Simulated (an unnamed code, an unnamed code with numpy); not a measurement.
# AcCl3: doping and the phonons

Wanted: phonon shifts of AcCl3 against carrier density.

Program: the unnamed code. Level of theory: DFT LDA, scalar-relativistic, plane waves, PAW. Results are calculated unless marked as measured.

This is a report of a sequence of runs, with most program output left out.

The database entry behind the starting cell is an old determination (1948), so it need not match the best structure at ambient conditions.

## (1) Starting point

The structure is hexagonal, space group P6_3/m (No. 176). Conventional cell: a = 7.630 Å, b = 7.630 Å, c = 4.560 Å, α = 90.00°, β = 90.00°, γ = 120.00°. Ac has 9 Cl at 3.03 to 3.09 Å nearest. Cl has 3 Ac at 3.03 to 3.09 Å nearest. Farther neighbours and most contacts between anions are not listed.

## (2) Run at the given cell

The cell keeps its given size, so that the results do not carry the functional's error in volume. The ions relax in it.

The input, input.yaml:

```yaml
crystal:
  lattice:
    - [7.63, 0.0, 0.0]
    - [-3.815, 6.607774, 0.0]
    - [0.0, 0.0, 4.56]
  atoms:
    - { symbol: Ac, position: [0.333333, 0.666667, 0.25] }
    - { symbol: Ac, position: [0.666667, 0.333333, 0.75] }
    - { symbol: Cl, position: [0.375, 0.292, 0.25] }
    - { symbol: Cl, position: [0.083, 0.375, 0.75] }
    - { symbol: Cl, position: [0.708, 0.083, 0.25] }
    - { symbol: Cl, position: [0.625, 0.708, 0.75] }
    - { symbol: Cl, position: [0.917, 0.625, 0.25] }
    - { symbol: Cl, position: [0.292, 0.917, 0.75] }
kpoints:
  mp_grid: { grid: [6, 6, 6] }
hamiltonian:
  xc: lda
scf:
  occupations: { method: gaussian, width: 0.02 }
output:
  forces: true
  stress: true
  eigenvalues: true
  populations: true
relax:
  adjacent_minimum: "off"
  f_tol: 0.001
  max_steps: 60
```

Launch:

```
> dft run input.yaml --threads 4 --pin off --max-ram 9216MiB --backend cpu --events-out ev --progress --plain --runs-dir out
```

Elapsed: 66 s, on 4 threads of Arm Neoverse V1, shared host; peak memory 1.3 GiB.

Step by step:

```csv
step,energy less that of the first step (eV),largest force component (eV/Å)
1,0.0000,0.5186
2,-0.2283,0.0914
3,-0.2345,0.0043
4,-0.2345,0.0043
5,-0.2345,0.0000
```

The run keeps the 12 symmetry operations that it works with, so distortions that break them were not tested.

The atoms that moved most (Å):

```csv
atom,dx,dy,dz,length
Cl7,0.053,-0.136,0.000,0.146
Cl6,-0.091,-0.114,0.000,0.146
Cl4,-0.053,0.136,0.000,0.146
Cl3,0.091,0.114,0.000,0.146
Cl8,0.145,-0.022,0.000,0.146
Cl5,-0.145,0.022,0.000,0.146
```

The relaxed structure:

```cif
data_structure
_symmetry_space_group_name_H-M 'P 1'
_symmetry_Int_Tables_number 1
_cell_length_a 7.6300
_cell_length_b 7.6300
_cell_length_c 4.5600
_cell_angle_alpha 90.000
_cell_angle_beta 90.000
_cell_angle_gamma 120.000
_cell_volume 229.90
loop_
_atom_site_label
_atom_site_type_symbol
_atom_site_fract_x
_atom_site_fract_y
_atom_site_fract_z
_atom_site_occupancy
Ac1 Ac 0.33333 0.66667 0.25000 1
Ac2 Ac 0.66667 0.33333 0.75000 1
Cl3 Cl 0.39562 0.30928 0.25000 1
Cl4 Cl 0.08635 0.39562 0.75000 1
Cl5 Cl 0.69072 0.08635 0.25000 1
Cl6 Cl 0.60438 0.69072 0.75000 1
Cl7 Cl 0.91365 0.60438 0.25000 1
Cl8 Cl 0.30928 0.91365 0.75000 1
```

Numbers from this step:

```yaml
free_energy: -37636.9699 eV
pressure: -1.898 GPa
energy_per_atom: -4704.6212 eV
volume_per_atom: 28.74 Å³/atom
vbm_k: 0, -0.5, 0
cbm_k: 0, 0, 0
gap_on_the_ground_state_mesh: 4.933 eV
direct_gap_on_the_ground_state_mesh: 5.009 eV
```

The relaxation ends 29 meV an atom lower, with a largest force component of 4.6e-5 eV/Å.

## (3) Self-consistent run, charge -0.32 e/cell

A self-consistent run at this geometry gives its density, potential and energy.

The input, input.yaml:

```yaml
crystal:
  lattice:
    - [7.6300000976, 0.0, 0.0]
    - [-3.8150000488, 6.6077739154, 0.0]
    - [0.0, 0.0, 4.56]
  atoms:
    - { symbol: Ac, position: [0.3333333333, 0.6666666667, 0.25] }
    - { symbol: Ac, position: [0.6666666667, 0.3333333333, 0.75] }
    - { symbol: Cl, position: [0.395623628, 0.3092786032, 0.25] }
    - { symbol: Cl, position: [0.0863450248, 0.395623628, 0.75] }
    - { symbol: Cl, position: [0.6907213968, 0.0863450248, 0.25] }
    - { symbol: Cl, position: [0.604376372, 0.6907213968, 0.75] }
    - { symbol: Cl, position: [0.9136549752, 0.604376372, 0.25] }
    - { symbol: Cl, position: [0.3092786032, 0.9136549752, 0.75] }
total_charge: -0.32
kpoints:
  mp_grid: { grid: [6, 6, 8] }
hamiltonian:
  xc: lda
scf:
  occupations: { method: fermi_dirac, width: 0.026 }
  n_extra_bands: 14
output:
  forces: true
  stress: true
  eigenvalues: true
  populations: true
```

The job ended after 31 s (4 threads; peak memory 1.4 GiB).

This step gave:

```yaml
free_energy: -37633.8791 eV
energy_at_zero_smearing: -37633.8754 eV
smearing_term_ts: 0.007296 eV
energy_per_atom: -4704.2344 eV
```

Force by atom:

```csv
atom,x (eV/Å),y (eV/Å),z (eV/Å),size
Ac1,0.0000,0.0000,0.0000,0.0000
Ac2,0.0000,0.0000,0.0000,0.0000
Cl3,-0.0629,-0.0351,0.0000,0.0720
Cl4,-0.0011,-0.0720,0.0000,0.0720
Cl5,0.0618,-0.0370,0.0000,0.0720
Cl6,0.0629,0.0351,0.0000,0.0720
Cl7,0.0011,0.0720,0.0000,0.0720
Cl8,-0.0618,0.0370,0.0000,0.0720
```

## (4) Phonons, charge -0.32 e/cell

Phonons follow from the second derivative of the energy, found here by linear response.

input.yaml: that of step 3 with these lines changed.

```diff
@@ -23,5 +23,4 @@
 output:
-  forces: true
-  stress: true
   eigenvalues: true
-  populations: true
+phonons:
+  method: dfpt
```

Elapsed: 8.2 min, on 4 threads; peak memory 5.6 GiB; 32 min of CPU time.

This step gave:

| Property | Result |
| --- | --- |
| point group | 6/m |

## (5) Ground state, charge -0.08 e/cell

input.yaml: that of step 4 with these lines changed.

```diff
@@ -14,3 +14,3 @@
     - { symbol: Cl, position: [0.3092786032, 0.9136549752, 0.75] }
-total_charge: -0.32
+total_charge: -0.08
 kpoints:
@@ -23,4 +23,5 @@
 output:
+  forces: true
+  stress: true
   eigenvalues: true
-phonons:
-  method: dfpt
+  populations: true
```

It took 30 s on 4 threads; peak memory 1.4 GiB.

## (6) Phonons, charge -0.08 e/cell

input.yaml: that of step 5 with these lines changed.

```diff
@@ -23,5 +23,4 @@
 output:
-  forces: true
-  stress: true
   eigenvalues: true
-  populations: true
+phonons:
+  method: dfpt
```

Elapsed: 8.1 min, on 4 threads; peak memory 5.5 GiB; 32 min of CPU time.

## (7) Self-consistent run, charge 0 e/cell

input.yaml: that of step 6 with these lines changed.

```diff
@@ -14,3 +14,2 @@
     - { symbol: Cl, position: [0.3092786032, 0.9136549752, 0.75] }
-total_charge: -0.08
 kpoints:
@@ -23,4 +22,5 @@
 output:
+  forces: true
+  stress: true
   eigenvalues: true
-phonons:
-  method: dfpt
+  populations: true
```

It took 28 s on 4 threads; peak memory 1.4 GiB.

At this level the gap is 4.93 eV on the k-mesh of the self-consistent run, which can miss the band edges.

## (8) Phonons, charge 0 e/cell

input.yaml: that of step 7 with these lines changed.

```diff
@@ -22,5 +22,4 @@
 output:
-  forces: true
-  stress: true
   eigenvalues: true
-  populations: true
+phonons:
+  method: dfpt
```

It took 7.4 min on 4 threads; peak memory 6.2 GiB; 29 min of CPU time.

## (9) Ground state, charge 0.08 e/cell

input.yaml: that of step 8 with these lines changed.

```diff
@@ -14,2 +14,3 @@
     - { symbol: Cl, position: [0.3092786032, 0.9136549752, 0.75] }
+total_charge: 0.08
 kpoints:
@@ -22,4 +23,5 @@
 output:
+  forces: true
+  stress: true
   eigenvalues: true
-phonons:
-  method: dfpt
+  populations: true
```

Elapsed: 32 s, on 4 threads; peak memory 1.4 GiB; 2.1 min of CPU time.

## (10) Phonons, charge 0.08 e/cell

input.yaml: that of step 9 with these lines changed.

```diff
@@ -23,5 +23,4 @@
 output:
-  forces: true
-  stress: true
   eigenvalues: true
-  populations: true
+phonons:
+  method: dfpt
```

Elapsed: 7.9 min, on 4 threads; peak memory 6.2 GiB; 31 min of CPU time.

## (11) Ground state, charge 0.32 e/cell

input.yaml: that of step 10 with these lines changed.

```diff
@@ -14,3 +14,3 @@
     - { symbol: Cl, position: [0.3092786032, 0.9136549752, 0.75] }
-total_charge: 0.08
+total_charge: 0.32
 kpoints:
@@ -23,4 +23,5 @@
 output:
+  forces: true
+  stress: true
   eigenvalues: true
-phonons:
-  method: dfpt
+  populations: true
```

The job ended after 29 s (4 threads; peak memory 1.4 GiB).

## (12) Phonons, charge 0.32 e/cell

input.yaml: that of step 11 with these lines changed.

```diff
@@ -23,5 +23,4 @@
 output:
-  forces: true
-  stress: true
   eigenvalues: true
-  populations: true
+phonons:
+  method: dfpt
```

Run time: 7.6 min. Hardware: 4 threads; peak memory 6.2 GiB.

## (13) The series

This step: DFT LDA, scalar-relativistic, plane waves, PAW (unnamed code with numpy post-processing).

At the cell of the ground state; adiabatic phonons, no LO-TO term. Series, by row:

```csv
cell charge x on a uniform background (positive: holes) (e/cell),carriers (cm^-3),pressure change (GPa),gap between the band sets (eV),Fermi level - valence top (eV),largest force component (eV/Å),highest Γ mode (cm⁻¹),lowest optical Γ mode (cm⁻¹),lowest mode off Γ (cm⁻¹)
-0.32,1.39e21,-0.154,4.955,5.31,0.072,212.6,45.3,-
-0.08,3.48e20,-0.046,4.938,5.108,0.0247,229.5,63,-
0,0,0,4.933,-,0,235.7,62.8,-
0.08,3.48e20,0.08,4.955,-0.0221,0.01,233.7,62.7,-
0.32,1.39e21,0.321,5.017,-0.0764,0.0348,228.1,62.1,-
```

Table of frequency by cell charge x on a uniform background (positive: holes):

```csv
cell charge x on a uniform background (positive: holes) (e/cell),highest Γ mode (cm⁻¹),lowest optical Γ mode (cm⁻¹)
-0.320,213,45.3
-0.080,230,63
0.000,236,62.8
0.080,234,62.7
0.320,228,62.1
```

## (14) What came out

```json
{
  "cell charge x on a uniform background (positive: holes) (e/cell), first and last": "-0.32 and 0.32",
  "pressure change (GPa), first and last": "-0.154 and 0.321",
  "gap between the band sets (eV), first and last": "4.955 and 5.017",
  "Fermi level - valence top (eV), first and last": "5.310 and -0.0764",
  "largest force component (eV/Å), first and last": "0.072 and 0.0348",
  "highest Γ mode (cm⁻¹), first and last": "212.6 and 228.1",
  "lowest optical Γ mode (cm⁻¹), first and last": "45.3 and 62.1"
}
```

What this shows: With electrons at 1.4e21 cm⁻³ the highest zone-centre frequency falls by 9.8 %. With holes at 1.4e21 cm⁻³ the highest zone-centre frequency falls by 3.2 %. The highest zone-centre frequency goes from 236 to 228 cm⁻¹ at the last point. Frequencies are ranked by size, not followed by pattern, so where modes cross a single mode can soften far more than these figures show. In the members of the series only the zone centre was solved for the phonons. The ions stay at the places of the neutral crystal. The added charge is neutralised by a uniform background, so no dopant atoms are present, and the pressure of such a cell depends on that convention. Spin–orbit coupling is left out, which can shift and split bands of the heavier elements.

[Launcher and loader lines and one remark on files are left out of these logs.]

[Logs are printed without paths, hosts, clocks, repeated set-up lines and the standing remarks that a program may print on its own settings, such as how far it seeks lower states.]

[Hosts, paths, dates, database ids (printed as entryN), source tags and the programs' standing remarks are cut or masked in the printed files.]
